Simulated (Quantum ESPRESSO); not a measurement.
# Pressure coefficient and volume deformation potential of the band gap of diamond

Diamond serves as both anvil and window in high-pressure optics, and its absorption edge moves with the load. Anyone measuring through it needs to know how fast the gap shifts, and whether a law fitted at modest pressure can be carried further.

The gap and the pressure have been computed at five volumes, from stretched cells at negative pressure to a slightly compressed one. A sixth cell, more compressed than the rest, is withheld as a test. Two laws compete: a quadratic in the pressure P, and a straight line in ln V. The starting structure came from the Crystallography Open Database.

| quantity | symbol | value | unit | origin |
| --- | --- | --- | --- | --- |
| gap of the pivot row, nearest zero pressure | E_0 | 4.162 | eV | computed [1] |
| pressure there | P_0 | 0.008 | GPa | computed [1] |
| volume an atom there | V_0 | 5.6916 | Å³ | computed [1] |
| pressure of the withheld cell | P^* | 13.960 | GPa | computed [1] |
| its volume an atom | V^* | 5.5209 | Å³ | from the cell |
| gap of the most compressed fitted row | E_1 | 4.197 | eV | computed [1] |
| its volume an atom | V_1 | 5.6063 | Å³ | computed [1] |
| its pressure | P_1 | 6.738 | GPa | computed [1] |

[1] Computed: Quantum ESPRESSO 7.5, DFT PBE, scalar-relativistic, plane waves, GBRV ultrasoft pseudopotentials.

## A student's solution, with a mistake in it

*The gap depends on the bond lengths, so I refer its change to the lattice constant a. Since ln(a/a₀) = ⅓ ln(V/V₀), a factor of 3 appears:*

a_V = 3 × (E₁ − E₀)/ln(V₁/V₀) = 3 × (4.197 − 4.162) eV / ln(5.6063/5.6916) = −6.95 eV

*For the withheld cell the straight line in ln V then gives*

E*_V = E₀ + a_V ln(V*/V₀) = 4.162 eV + (−6.95 eV) × ln(5.5209/5.6916) = 4.374 eV

## Tutor's comments: a slope in length used with a volume

The value −6.95 eV is a correct slope of the gap against ln a. The second line multiplies it by ln V, which changes three times as fast, so the predicted shift is three times too large. Putting V₁ back into the law would have exposed this at once: it must return E₁, and here it does not.

The slope that belongs with ln V has no factor of 3:

a_V = (E₁ − E₀)/ln(V₁/V₀) = (4.197 − 4.162) eV / ln(5.6063/5.6916) = −2.32 eV

E*_V = 4.162 eV + (−2.32 eV) × ln(5.5209/5.6916) = 4.233 eV

The negative sign means that the gap opens under compression.

## How stiffening bends the pressure curve

Uniform compression scales all bonds alike. For small changes the gap is therefore nearly linear in ln V:

E_g = E₀ + a_V ln(V/V₀)

The first approximation is a constant a_V. The second is Murnaghan's: the bulk modulus grows linearly, B = B₀ + B′P. Integrating d ln V = −dP/B gives

ln(V/V₀) = −(1/B′) ln(1 + B′P/B₀) = −P/B₀ + B′P²/(2B₀²) − …

The third approximation is to stop at the square. With p = P − P₀ counted from the cell nearest zero pressure,

E_g = E₀ + αp + βp², α = −a_V/B₀, β/α = −B′/(2B₀)

A crystal that stiffens gives up less volume for each further gigapascal, so the shift is sublinear even if a_V never changes.

## Slope and curvature from the five cells

Dividing the shift by p turns the parabola into a straight line:

Y = 10³(E_g − E₀)/p = α + βp

with E_g in eV, p in GPa and Y in meV/GPa. The four cells beside the pivot are fitted by least squares with equal weights in Y. In the table, u and w are p and Y less their means.

Fitted rows beside the pivot; u = p less its mean, w = Y less its mean; the sums of the last two columns are S_xx and S_xy (computed: Quantum ESPRESSO 7.5, DFT PBE, scalar-relativistic, plane waves, GBRV ultrasoft pseudopotentials):

| V (Å³ an atom) | E_g (eV) | p (GPa) | Y (meV/GPa) | u | w | u² | u·w |
| --- | --- | --- | --- | --- | --- | --- | --- |
| 5.6063 | 4.197 | 6.730 | 5.2 | 14.4728 | −0.22 | 209.46 | −3.1840 |
| 5.7770 | 4.129 | −6.272 | 5.3 | 1.4708 | −0.12 | 2.16 | −0.1765 |
| 5.8624 | 4.095 | −12.121 | 5.5 | −4.3782 | 0.08 | 19.17 | −0.3503 |
| 5.9762 | 4.052 | −19.308 | 5.7 | −11.5652 | 0.28 | 133.75 | −3.2383 |
| sum |  | −30.971 | 21.7 |  |  | 364.54 | −6.9491 |
| mean |  | −7.7428 | 5.42 |  |  |  |  |

β = S_xy/S_xx = −6.9491/364.54 = −0.0191 meV/GPa²

α = Ȳ − βp̄ = 5.42 − (−0.0191) × (−7.7428) = 5.27 meV/GPa

Residuals of the line, Y less (intercept + slope × p) (arithmetic):

| p | Y | line | residual |
| --- | --- | --- | --- |
| 6.730 | 5.2 | 5.14 | 0.06 |
| −6.272 | 5.3 | 5.39 | −0.09 |
| −12.121 | 5.5 | 5.50 | 0.00 |
| −19.308 | 5.7 | 5.64 | 0.06 |

The scatter is the root of the summed squared residuals divided by n − 2 = 2:

s = 0.087 meV/GPa

The gaps are printed to 1 meV, so a difference of two can be wrong by nearly that much. For the cells next to the pivot this is roughly 0.15 meV/GPa in Y, more than any residual. The pattern of signs is therefore no evidence for a cubic term. The same error in the compressed cell would move β by about a third; its negative sign is safer than its size.

## The bulk modulus as a check

The cells on either side of the pivot give

B₀ = [6.738 − (−6.264)] GPa / ln(5.7770/5.6063) = 433 GPa

With the correct a_V, −a_V/B₀ is roughly 5 meV/GPa, in accord with α. The student's value would give roughly 16 meV/GPa, a second sign of the mistake.

The sublinearity can be tested in the same way:

β/α = −0.0191/5.27 = −0.0036 GPa⁻¹

−B′/(2B₀) = −4.5/(2 × 433 GPa) = −0.0052 GPa⁻¹

Here B′ = 4.5 is a chosen typical value, and the expected ratio is proportional to it. Much of the difference comes from this choice: the pressures and volumes of the series follow Murnaghan's law with B′ nearer 3.7. The full calculations also show the size of a_V to be a few per cent larger on the compressed side than on the stretched side, which weakens the curvature further.

## Reaching the withheld cell

p* = 13.960 − 0.008 = 13.95 GPa

The quadratic law gives

E*_P = 4.162 + 13.95 × [5.27 + (−0.0191) × 13.95]/10³ = 4.232 eV

Keeping the same α but dropping the curvature gives

E*_lin = 4.162 + 13.95 × 5.27/10³ = 4.236 eV

This cell lies about twice as far from the pivot as the last fitted compressed cell. The standard error of Y there is

σ_pred = s √[1 + 1/n + (p* − p̄)²/S_xx]

σ_pred = 0.087 × √[1 + 1/4 + (13.95 + 7.7428)²/364.54] = 0.14 meV/GPa

or roughly 2 meV in the gap. The calculations are deterministic, so this is a yardstick for misfit and numerical noise, not a probability.

| quantity | this estimate | held against | unit | estimate less reference |
| --- | --- | --- | --- | --- |
| gap of the withheld cell, quadratic in P | 4.232 | 4.232 (a) | eV | 0 |
| the same, linear in P | 4.236 | 4.232 (a) | eV | +0.0040 |
| the same, linear in ln V | 4.233 | 4.232 (a) | eV | +0.0010 |

(a) Full calculation of the withheld volume, by Quantum ESPRESSO 7.5, DFT PBE, scalar-relativistic, plane waves, GBRV ultrasoft pseudopotentials.

## What the withheld cell decides

The reference is a full calculation of the same kind, with the PBE functional, so it tests the two laws and not the gap of real diamond.

The quadratic law and the line in ln V both agree with it. Their difference of 1 meV does not rank them: an error of 1 meV in E₁ − E₀ alone would change a_V by about 3% and move the ln V prediction by about 2 meV. The line in ln V does as well with one slope drawn from two cells, but it needs the volume. The quadratic law is the one to use when only the pressure is known.

The law linear in P is 4 meV too high, more than rounding explains. The quadratic term removes just this amount, so the miss is shown to be the neglected sublinearity.

## Limits and the next calculation

Both laws assume hydrostatic pressure. Diamond's gap is indirect, with equivalent conduction valleys along the cube axes. The uneven load in a real anvil can split them, which no function of volume alone describes. At much stronger compression the constant a_V and the truncated series also become doubtful.

PBE understates the gap itself; its change along the series is sounder. The band edges were read only at points of the self-consistency mesh, which can miss the conduction minimum and so make the PBE gap too large, never too small.

The next step is a GW quasiparticle calculation at each volume, with the bands interpolated between mesh points. Interpolation would lower the gap or leave it unchanged, while the GW correction would raise it by much more. The coefficient α would probably rise slightly, because diamond screens less well when compressed and the correction should then grow; this is argued, not shown.

Wall times in the study that this comes from, which may hold more runs than are used here (Quantum ESPRESSO's pw.x, PBE, C, 2 atoms, k-mesh 12×12×12, cutoff 45 Ry), all on 4 MPI ranks of Arm Neoverse V2, shared host:

| run | runs | wall time |
| --- | --- | --- |
| cell relaxation | 1 | 3.6 s |
| SCF | 6 | 1.4 to 1.5 s each |
